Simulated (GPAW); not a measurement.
# A GW run on CaAlSiH (P3m1) in GPAW, with inputs changed

Aim: change inputs of a GW run on CaAlSiH (P3m1) and see what moves.

Main program and level: GPAW 26.7.0; LDA and many-body steps on it, plane waves.

Report form: the programs' logs are mostly left out.

## Step 1: Set-up

It takes space group P3m1 (No. 156, trigonal). Conventional cell: a = 4.143 Å, b = 4.143 Å, c = 4.698 Å, α = 90.00°, β = 90.00°, γ = 120.00°. Nearest to Ca lie 3 H at 2.42 Å and 3 Si at 3.14 Å. Al has 1 H at 1.75 Å and 3 Si at 2.45 Å nearest. Nearest to Si lie 3 Al at 2.45 Å and 3 Ca at 3.14 Å. H has 1 Al at 1.75 Å and 3 Ca at 2.42 Å nearest. Farther neighbours are not listed.

Coordinates:

```
Ca Al Si H
1.0
     4.14328    0.00000    0.00000
    -2.07164    3.58819    0.00000
     0.00000    0.00000    4.69823
Ca Al Si H
1 1 1 1
Direct
  0.00000 0.00000 0.99992
  0.66667 0.33333 0.45711
  0.33333 0.66667 0.56589
  0.66667 0.33333 0.08378
```

The cell and positions are those that the Materials Project relaxed with its own functionals (PBE, PBE+U or r2SCAN), kept fixed.

## Step 2: Base

This step: GPAW 26.7.0; G0W0 on LDA, plane waves, PAW.

Now the one-shot GW correction: screening in the RPA, then the self-energy of the levels asked for.

File run.py:

```python
import json
import numpy as np
from gpaw.mpi import world
from gpaw.response.g0w0 import G0W0

gw = G0W0('full.gpw',
    filename='gw',
    kpts=[0, 1, 2],
    bands=(7, 11),
    ecut=39,
    nbands=38,
    integrate_gamma='WS',
    ppa=True)
gw.calculate()
res = {mode: {k: v for k, v in r.items() if k != 'sigma_eskwn'}
       for mode, r in gw.all_results.items()}

if world.rank == 0:
    with open('result.json', 'w') as f:
        json.dump(res, f, default=lambda x: x.tolist())
```

Started as:

```sh
mpirun -n 4 gpaw python run.py
```

Elapsed: 8.2 s, on 4 MPI ranks of Arm Neoverse V1, shared host; peak memory 1.2 GiB.

This step gave:

```yaml
g0w0_gap_on_the_points_computed: 1.139 eV
least_direct_g0w0_gap_on_the_computed_points: 2.281 eV
z_at_the_valence_top: 0.7791
z_at_the_conduction_bottom: 0.7827
starting_gap_on_the_mesh: 0.5925 eV
k_of_the_valence_top: 0, 0, 0.5
k_of_the_conduction_bottom: 0.3333, 0, 0
```

The gap on the mesh goes from 0.59 eV to 1.14 eV, a correction of +0.55 eV.

## Step 3: Treatment of q = 0

run.py, as its differences from that of step 2:

```diff
@@ -9,5 +9,5 @@
     bands=(7, 11),
-    ecut=39,
-    nbands=38,
-    integrate_gamma='WS',
+    ecut=52,
+    nbands=59,
+    integrate_gamma='sphere',
     ppa=True)
```

Started as:

```sh
mpirun -n 4 gpaw python run.py
```

Wall time 10 s (4 MPI ranks); peak memory 1.2 GiB.

Numbers from this step:

| Quantity | Value |
| --- | --- |
| G0W0 gap on the points computed | 1.193 eV |
| least direct G0W0 gap on the computed points | 2.330 eV |
| Z at the valence top | 0.7779 |
| Z at the conduction bottom | 0.7835 |
| starting gap on the mesh | 0.5925 eV |
| k of the valence top | 0, 0, 0.5 |
| k of the conduction bottom | 0.3333, 0, 0 |

Against G0W0 in GPAW (3×3×2 mesh, 38 bands, screening to 39 eV, Godby-Needs plasmon pole), the gap moves by +0.055 eV.

## Step 4: Correction for sheets without truncation

run.py, as its differences from that of step 3:

```diff
@@ -12,3 +12,4 @@
     integrate_gamma='sphere',
-    ppa=True)
+    ppa=True,
+    q0_correction=True)
 gw.calculate()
```

Started as:

```sh
mpirun -n 4 gpaw python run.py
```

The job ended after 13 s (4 MPI ranks; peak memory 0.56 GiB).

The run stopped with an error after 13 s.

The fault put into this input: correction for sheets without truncation.

## Step 5: The runs together

Times are wall times on 4 MPI ranks of Arm Neoverse V1, shared host, good to a factor of about two.

| run | mesh | bands | screening cutoff (eV) | DFT gap (eV) | gap on the mesh (eV) | direct (eV) | time |
| --- | --- | --- | --- | --- | --- | --- | --- |
| base | 3×3×2 | 38 | 39 | 0.593 | 1.139 | 2.281 | 8.2 s |
| treatment of q = 0 | 3×3×2 | 59 | 52 | 0.593 | 1.193 | 2.330 | 10 s |

## Step 6: Results

```yaml
base: 1.139 eV
treatment_of_q_0: 1.193 eV
known_limits: not at the basis limit; coarse k mesh
```

Treatment of q = 0: +0.055 eV against base (keys changed: ecut_chi, nbands and integrate_gamma; the shift is their joint effect). Bands and cutoff are finite, so the gap is not at the basis limit. The miss can reach some tenths of an eV and take either sign; the mesh is an error of its own. These stock PAW sets were not made for GW. In the G0W0 runs levels were corrected at 3 k points alone, so a gap called «on the mesh» is the least over those, and an edge elsewhere would be missed. A denser mesh or path gives a starting gap of 0.26 eV: the GW mesh misses a band edge, so its gaps are not the fundamental one. The 3×3×2 mesh is coarse for this cell, which bears on the long-range parts of exchange and screening.

[Paths, hosts, dates, memory and timing lines, banners, echoed tables and standing remarks are left out of the program output.]

[Logs are printed without paths, hosts, clocks, repeated set-up lines and the standing remarks that a program may print on its own settings, such as how far it seeks lower states.]

[Runs of the session that timed out or met a known fault of the program may be left out.]

[Hosts, paths, dates, database ids (printed as entryN), source tags and the programs' standing remarks are cut or masked in the printed files.]
